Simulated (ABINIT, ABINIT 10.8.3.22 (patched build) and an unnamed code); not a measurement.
**LiHF2 (R-3m): one GW calculation in two programs**

Wanted: a cross-check of GW on LiHF2 (R-3m) between programs and kinds of potentials.

Main program and level: ABINIT 10.8.3.22 (patched build) and the unnamed code; LDA and many-body steps on it, plane waves.

## 1. Starting point

The structure is trigonal, space group R-3m (No. 166). The conventional cell has a = 2.934 Å, b = 2.934 Å, c = 13.100 Å, α = 90.00°, β = 90.00°, γ = 120.00°. Nearest to Li lie 6 F at 1.99 Å. Nearest to H lie 2 F at 1.14 Å. F has 1 H at 1.14 Å and 3 Li at 1.99 Å nearest. Farther neighbours and most contacts between anions are not listed.

The cell and positions are those that the Materials Project relaxed with its own functionals (PBE, PBE+U or r2SCAN), kept fixed.

## 2. Empty states on the mesh, 4×4×4 mesh, 67 bands

This step: ABINIT 10.8.3.22 (patched build); DFT, LDA, plane waves, norm-conserving pseudopotentials.

The sums over transitions need many empty states on a uniform mesh; this step solves for them.

File run.abi:

```
acell 3*1.0 Angstrom
rprim 
  1.466983587415 0.846963369091 4.366688724100
  -1.466983587415 0.846963369091 4.366688724100
  0.000000000000 -1.693926738182 4.366688724100
ntypat 3
znucl 3 1 9
natom 4
typat 1 2 3 3
xred 
  0.000000000000 0.000000000000 0.000000000000
  0.500000000000 0.500000000000 0.500000000000
  0.413301880000 0.413301880000 0.413301880000
  0.586698120000 0.586698120000 0.586698120000
pp_dirpath "pseudos"
pseudos "Li.upf, H.upf, F.upf"
ecut 36
ngkpt 4 4 4
nshiftk 1
shiftk 0 0 0
kptopt 1
chksymbreak 0
iscf -2
irdden 1
istwfk *1
nband 67
nbdbuf 6
tolwfr 1e-09
nstep 60
prtvol 0
indata_prefix "in"
outdata_prefix "out"
tmpdata_prefix "tmp"
```

Started as:

```bash
$ abinit run.abi > log
```

Numbers of over 12 decimals in the logs are rounded to 6 here.

Log:

```text
.Version 10.8.3.22 of ABINIT. v10.8.2 released Aug 2026.

 Symmetries : space group R-3 m (#166); Bravais hR (rhombohedral)
[... echo of the input left out ...]
== DATASET  1 ==================================================================
-   mpi_nproc: 1, omp_nthreads: -1 (-1 if OMP is not activated)

--- !DatasetInfo
iteration_state: {dtset: 1, }
dimensions: {natom: 4, nkpt: 13, mband: 67, nsppol: 1, nspinor: 1, nspden: 1, mpw: 2290, }
cutoff_energies: {ecut:  36.0, pawecutdg:  -1.0, }
[...]
2.34259    2.44070    2.46297    2.46297    2.53354    2.60404    2.61222    2.61222
   2.62393    2.62393    2.66346    2.67903    2.67903    2.67965    2.68392    2.69610
   2.69610    3.05716    3.05747
 prteigrs : prtvol=0 or 1, do not print more k-points.

== END DATASET(S) ==============================================================
================================================================================

 -outvars: echo values of variables after computation  --------
            nband          67
             nkpt          13
          spgroup         166
 [... the other variables as echoed above ...]

 Calculation completed.
```

Elapsed: 46 s, on 1 MPI rank of Arm Neoverse V1, shared host; peak memory 0.09 GiB.

Numbers from this step:

```
gap                                                           : 8.102 eV
k of the valence top                                          : 0.5, 0.5, 0.5
k of the conduction bottom                                    : 0, 0, 0
least direct gap                                              : 8.305 eV
k points computed                                             : 13
lowest point of the top converged band, above the valence top : 75.0071 eV
```

On this mesh the gap is 8.102 eV.

The density comes from a self-consistent run that is not shown.

## 3. Screening, 4×4×4 mesh, 30 bands, screening to 114.3 eV

The RPA dielectric matrix is built and inverted for each q.

This step: RPA screening on LDA, plane waves, norm-conserving pseudopotentials.

run.abi: that of step 2 with these lines changed.

```diff
@@ -22,10 +22,11 @@
 chksymbreak 0
-iscf -2
-irdden 1
 istwfk *1
-nband 67
-nbdbuf 6
-tolwfr 1e-09
-nstep 60
-prtvol 0
+occopt 1
+irdwfk 1
+optdriver 3
+nband 30
+ecuteps 4.2
+inclvkb 2
+awtr 1
+symchi 1
 indata_prefix "in"
```

Started as:

```bash
$ abinit run.abi > log
```

Log:

```text
.Version 10.8.3.22 of ABINIT. v10.8.2 released Aug 2026.

 Symmetries : space group R-3 m (#166); Bravais hR (rhombohedral)
[... echo of the input left out ...]
== DATASET  1 ==================================================================
-   mpi_nproc: 1, omp_nthreads: -1 (-1 if OMP is not activated)

--- !DatasetInfo
iteration_state: {dtset: 1, }
dimensions: {natom: 4, nkpt: 13, mband: 30, nsppol: 1, nspinor: 1, nspden: 1, mpw: 2290, }
cutoff_energies: {ecut:  36.0, pawecutdg:  -1.0, }
electrons: {nelect:   1.80000000E+01, charge:   0.00000000E+00, occopt:   1.00000000E+00, tsmear:   1.00000000E-02, }

 SCREENING: Calculation of the susceptibility and dielectric matrices

 Based on a program developped by R.W. Godby, V. Olevano, G. Onida, and L. Reining.
 Incorporated in ABINIT by V. Olevano, G.-M. Rignanese, and M. Torrent.
.Using double precision arithmetic ; gwpc =  8

[... cell and pseudopotentials left out ...]
--------------------------------------------------------------------------------

 ==== K-mesh for the wavefunctions ====
 Number of points in the irreducible wedge :    13
[... list of points left out ...]
 Together with 12 symmetry operations and time-reversal symmetry
 yields    64 points in the full Brillouin Zone.

 ==== Q-mesh for the screening function ====
 Number of points in the irreducible wedge :    13
[... list of points left out ...]
 Together with 12 symmetry operations and time-reversal symmetry
 yields    64 points in the full Brillouin Zone.

 setmesh: FFT mesh size selected  =    32x   32x   32
          total number of points  =        32768

 vcoul_init : cutoff-mode = AUXILIARY_FUNCTION
 q-points for optical limit:   1
     1)      0.000010    0.000020    0.000030

- screening: taking advantage of time-reversal symmetry
- Maximum band index for partially occupied states nbvw = 9
- Remaining bands to be divided among processors   nbcw = 21
- Number of bands treated by each node ~21

 Number of electrons calculated from density =   18.0000; Expected =   18.0000
 average of density, n =  0.081937
 r_s =    1.4283
 omega_plasma =   27.6119 [eV]

 calculating chi0 at frequencies [eV] :
  1    0.000000E+00    0.000000E+00
  2    0.000000E+00    2.761194E+01

--------------------------------------------------------------------------------
  q-point number  1        q = ( 0.000000, 0.000000, 0.000000) [r.l.u.]
--------------------------------------------------------------------------------
[... chi0 elements left out ...]
 For q-point:  0.000010 0.000020 0.000030
  dielectric constant =   1.8940
  dielectric constant without local fields =   1.9718

  Average fulfillment of the sum rule on Im[epsilon] for q-point    1 :     30.91  [%]
[... wings left out ...]
  q-point number  2        q = ( 0.250000, 0.000000, 0.000000) [r.l.u.]
--------------------------------------------------------------------------------
[... chi0 elements left out ...]
  Average fulfillment of the sum rule on Im[epsilon] for q-point    2 :     43.19  [%]

 [... 11 further q-points ...]
```

The job ended after 42 s (1 MPI rank; peak memory 0.28 GiB).

Numbers from this step:

```yaml
eps_infinity_with_local_fields_on_this_mesh_along_the_program_s_q_direction: 1.894
the_same_without_local_fields: 1.972
plasma_frequency: 27.61 eV
plane_waves_in_the_screening_matrix: 97
```

Local fields lower ε∞ by 4 %.

## 4. ABINIT, norm-conserving, Godby-Needs plasmon pole

The self-energy is evaluated for the states that the input lists, and the levels follow from it, in one-shot runs by the linearised quasiparticle equation.

This step: G0W0 on LDA, plane waves, norm-conserving pseudopotentials.

run.abi: that of step 3 with these lines changed.

```diff
@@ -25,8 +25,17 @@
 irdwfk 1
-optdriver 3
+optdriver 4
 nband 30
+gwcalctyp 0
+ecutsigx 36
+symsigma 1
+nkptgw 2
+kptgw 
+  0.5000000000 0.5000000000 0.5000000000
+  0.0000000000 0.0000000000 0.0000000000
+bdgw 
+  8 11
+  8 11
 ecuteps 4.2
-inclvkb 2
-awtr 1
-symchi 1
+irdscr 1
+ppmodel 1
 indata_prefix "in"
```

Started as:

```bash
$ abinit run.abi > log
```

Log:

```text
.Version 10.8.3.22 of ABINIT. v10.8.2 released Aug 2026.

 Symmetries : space group R-3 m (#166); Bravais hR (rhombohedral)
[... echo of the input left out ...]
== DATASET  1 ==================================================================
-   mpi_nproc: 1, omp_nthreads: -1 (-1 if OMP is not activated)

--- !DatasetInfo
iteration_state: {dtset: 1, }
dimensions: {natom: 4, nkpt: 13, mband: 30, nsppol: 1, nspinor: 1, nspden: 1, mpw: 2290, }
cutoff_energies: {ecut:  36.0, pawecutdg:  -1.0, }
electrons: {nelect:   1.80000000E+01, charge:   0.00000000E+00, occopt:   1.00000000E+00, tsmear:   1.00000000E-02, }

 SIGMA: Calculation of the GW corrections

 Based on a program developped by R.W. Godby, V. Olevano, G. Onida, and L. Reining.
 Incorporated in ABINIT by V. Olevano, G.-M. Rignanese, and M. Torrent.
.Using double precision arithmetic ; gwpc =  8

[... cell and pseudopotentials left out ...]
--------------------------------------------------------------------------------

 ==== K-mesh for the wavefunctions ====
 Number of points in the irreducible wedge :    13
[... list of points left out ...]
 Together with 12 symmetry operations and time-reversal symmetry
 yields    64 points in the full Brillouin Zone.

 ==== Q-mesh for screening function ====
 Number of points in the irreducible wedge :    13
[... list of points left out ...]
 Together with 12 symmetry operations and time-reversal symmetry
 yields    64 points in the full Brillouin Zone.

 vcoul_init : cutoff-mode = AUXILIARY_FUNCTION
 q-points for optical limit:   1
     1)      0.000010    0.000020    0.000030
 setmesh: FFT mesh size selected  =    48x   48x   48
          total number of points  =       110592

 Number of electrons calculated from density =   18.0000; Expected =   18.0000
 average of density, n =  0.081937
 r_s =    1.4283
 omega_plasma =   27.6119 [eV]

 === KS Band Gaps ===
  >>>> For spin  1
   Minimum direct gap =   8.3056 [eV], located at k-point      :   0.0000  0.0000  0.0000
   Fundamental gap    =   8.1022 [eV], Top of valence bands at :   0.5000  0.5000  0.5000
                                       Bottom of conduction at :   0.0000  0.0000  0.0000
 SIGMA fundamental parameters:
 PLASMON POLE MODEL  1
 number of plane-waves for SigmaX                 2267
 number of plane-waves for SigmaC and W             97
 number of plane-waves for wavefunctions          2267
 number of bands                                    30
 number of independent spin polarizations            1
 number of spinorial components                      1
 number of k-points in IBZ                          13
 number of q-points in IBZ                          13
 number of symmetry operations                      12
 number of k-points in BZ                           64
 number of q-points in BZ                           64
 number of frequencies for dSigma/dE                 9
 frequency step for dSigma/dE [eV]                0.25
 number of omega for Sigma on real axis              0
 max omega for Sigma on real axis  [eV]           0.00
 zcut for avoiding poles [eV]                     0.10

 EPSILON^-1 parameters (SCR file):
 dimension of the eps^-1 matrix on file             97
 dimension of the eps^-1 matrix used                97
 number of plane-waves for wavefunctions          2267
 number of bands                                    30
 number of q-points in IBZ                          13
 number of frequencies                               2
 number of real frequencies                          1
 number of imag frequencies                          1

 matrix elements of self-energy operator (all in [eV])

 Perturbative Calculation

--- !SelfEnergy_ee
iteration_state: {dtset: 1, }
kpoint     : [   0.500,    0.500,    0.500, ]
spin       : 1
KS_gap     :    8.980
QP_gap     :   13.986
Delta_QP_KS:    5.006
data: !SigmaeeData |
     Band     E0 <VxcDFT>   SigX SigC(E0)      Z dSigC/dE  Sig(E)    E-E0       E
        8  -2.764 -22.870 -31.005   5.028   0.831  -0.203 -25.452  -2.582  -5.346
        9  -2.764 -22.870 -31.005   5.028   0.831  -0.203 -25.452  -2.582  -5.346
       10   6.216 -10.500  -5.353  -2.452   0.899  -0.112  -8.076   2.424   8.640
       11   9.482 -12.487  -6.738  -2.661   0.890  -0.123  -9.737   2.750  12.232

--- !SelfEnergy_ee
iteration_state: {dtset: 1, }
kpoint     : [   0.000,    0.000,    0.000, ]
spin       : 1
KS_gap     :    8.306
QP_gap     :   13.232
Delta_QP_KS:    4.926
data: !SigmaeeData |
     Band     E0 <VxcDFT>   SigX SigC(E0)      Z dSigC/dE  Sig(E)    E-E0       E
        8  -2.967 -22.668 -30.855   5.027   0.831  -0.204 -25.293  -2.625  -5.593
        9  -2.967 -22.668 -30.855   5.027   0.831  -0.204 -25.293  -2.625  -5.593
       10   5.338 -11.080  -6.071  -2.452   0.900  -0.112  -8.780   2.301   7.639
       11  10.038  -9.600  -3.792  -2.762   0.902  -0.109  -6.853   2.747  12.785

== END DATASET(S) ==============================================================
================================================================================

 -outvars: echo values of variables after computation  --------
           etotal      0.0000000000E+00
            nband          30
             nkpt          13
          spgroup         166
 [... the other variables as echoed above ...]

 Calculation completed.
```

The job ended after 6 s (1 MPI rank; peak memory 0.32 GiB).

Numbers from this step:

```yaml
g0w0_gap_on_the_points_computed: 12.98 eV
starting_gap_on_the_mesh: 8.102 eV
k_of_the_valence_top: 0.5, 0.5, 0.5
k_of_the_conduction_bottom: 0, 0, 0
z_at_the_valence_top: 0.831
z_at_the_conduction_bottom: 0.9
least_direct_g0w0_gap_on_the_computed_points: 13.23 eV
```

The gap on the mesh goes from 8.10 eV to 12.98 eV, a correction of +4.88 eV.

## 5. Screening, 4×4×4 mesh, 30 bands, screening to 114.3 eV

This step: RPA screening on LDA, plane waves, norm-conserving pseudopotentials.

run.abi: that of step 4 with these lines changed.

```diff
@@ -25,17 +25,14 @@
 irdwfk 1
-optdriver 4
+optdriver 3
 nband 30
-gwcalctyp 0
-ecutsigx 36
-symsigma 1
-nkptgw 2
-kptgw 
-  0.5000000000 0.5000000000 0.5000000000
-  0.0000000000 0.0000000000 0.0000000000
-bdgw 
-  8 11
-  8 11
 ecuteps 4.2
-irdscr 1
-ppmodel 1
+inclvkb 2
+awtr 1
+symchi 1
+gwcalctyp 2
+nfreqre 16
+freqremax 40 eV
+nfreqim 8
+spmeth 1
+nomegasf 120
 indata_prefix "in"
```

Started as:

```bash
$ abinit run.abi > log
```

Log:

```text
.Version 10.8.3.22 of ABINIT. v10.8.2 released Aug 2026.

 Symmetries : space group R-3 m (#166); Bravais hR (rhombohedral)
[... echo of the input left out ...]
== DATASET  1 ==================================================================
-   mpi_nproc: 1, omp_nthreads: -1 (-1 if OMP is not activated)

--- !DatasetInfo
iteration_state: {dtset: 1, }
dimensions: {natom: 4, nkpt: 13, mband: 30, nsppol: 1, nspinor: 1, nspden: 1, mpw: 2290, }
cutoff_energies: {ecut:  36.0, pawecutdg:  -1.0, }
electrons: {nelect:   1.80000000E+01, charge:   0.00000000E+00, occopt:   1.00000000E+00, tsmear:   1.00000000E-02, }

 SCREENING: Calculation of the susceptibility and dielectric matrices

 Based on a program developped by R.W. Godby, V. Olevano, G. Onida, and L. Reining.
 Incorporated in ABINIT by V. Olevano, G.-M. Rignanese, and M. Torrent.
.Using double precision arithmetic ; gwpc =  8

[... cell and pseudopotentials left out ...]
--------------------------------------------------------------------------------

 ==== K-mesh for the wavefunctions ====
 Number of points in the irreducible wedge :    13
[... list of points left out ...]
 Together with 12 symmetry operations and time-reversal symmetry
 yields    64 points in the full Brillouin Zone.

 ==== Q-mesh for the screening function ====
 Number of points in the irreducible wedge :    13
[... list of points left out ...]
 Together with 12 symmetry operations and time-reversal symmetry
 yields    64 points in the full Brillouin Zone.

 setmesh: FFT mesh size selected  =    32x   32x   32
          total number of points  =        32768

 vcoul_init : cutoff-mode = AUXILIARY_FUNCTION
 q-points for optical limit:   1
     1)      0.000010    0.000020    0.000030

- screening: taking advantage of time-reversal symmetry
- Maximum band index for partially occupied states nbvw = 9
- Remaining bands to be divided among processors   nbcw = 21
- Number of bands treated by each node ~21

 Number of electrons calculated from density =   18.0000; Expected =   18.0000
 average of density, n =  0.081937
 r_s =    1.4283
 omega_plasma =   27.6119 [eV]

 calculating chi0 at frequencies [eV] :
  1    0.000000E+00    0.000000E+00
  2    2.666667E+00    0.000000E+00
  3    5.333333E+00    0.000000E+00
[...]
23    0.000000E+00    7.032280E+01
 24    0.000000E+00    9.901526E+01

--------------------------------------------------------------------------------
  q-point number  1        q = ( 0.000000, 0.000000, 0.000000) [r.l.u.]
--------------------------------------------------------------------------------
[... chi0 elements left out ...]
  [... further frequencies ...]

 No. of calculated frequencies >  15, stop printing
 For q-point:  0.000010 0.000020 0.000030
  dielectric constant =   1.8945
  dielectric constant without local fields =   1.9724

  Average fulfillment of the sum rule on Im[epsilon] for q-point    1 :     30.91  [%]
[... wings left out ...]
  q-point number  2        q = ( 0.250000, 0.000000, 0.000000) [r.l.u.]
--------------------------------------------------------------------------------
[... chi0 elements left out ...]
  [... further frequencies ...]

 No. of calculated frequencies >  15, stop printing
  Average fulfillment of the sum rule on Im[epsilon] for q-point    2 :     43.19  [%]

 [... 11 further q-points ...]
```

It took 47 s on 1 MPI rank; peak memory 0.3 GiB.

This step gave:

- ε∞ with local fields, on this mesh, along the program's q direction: 1.895
- the same without local fields: 1.972
- plasma frequency: 27.61 eV
- plane waves in the screening matrix: 97

[end of part 1 of 2]

[Paths, hosts, dates, memory and timing lines, banners, echoed tables and standing remarks are left out of the program output.]

[Logs are printed without paths, hosts, clocks, repeated set-up lines and the standing remarks that a program may print on its own settings, such as how far it seeks lower states.]

[Runs of the session that timed out or met a known fault of the program may be left out.]

[Hosts, paths, dates, database ids (printed as entryN), source tags and the programs' standing remarks are cut or masked in the printed files.]

[G0W0 gaps are taken among the corrected bands and points alone; a level outside them can change the order at an edge.]

[Where the unnamed code stands beside ABINIT at settings called matched, ABINIT's density can come from a denser mesh and the files from another edition; pairs whose starting gaps differed by over 0.03 eV were left out, so agreement reads better than it is.]
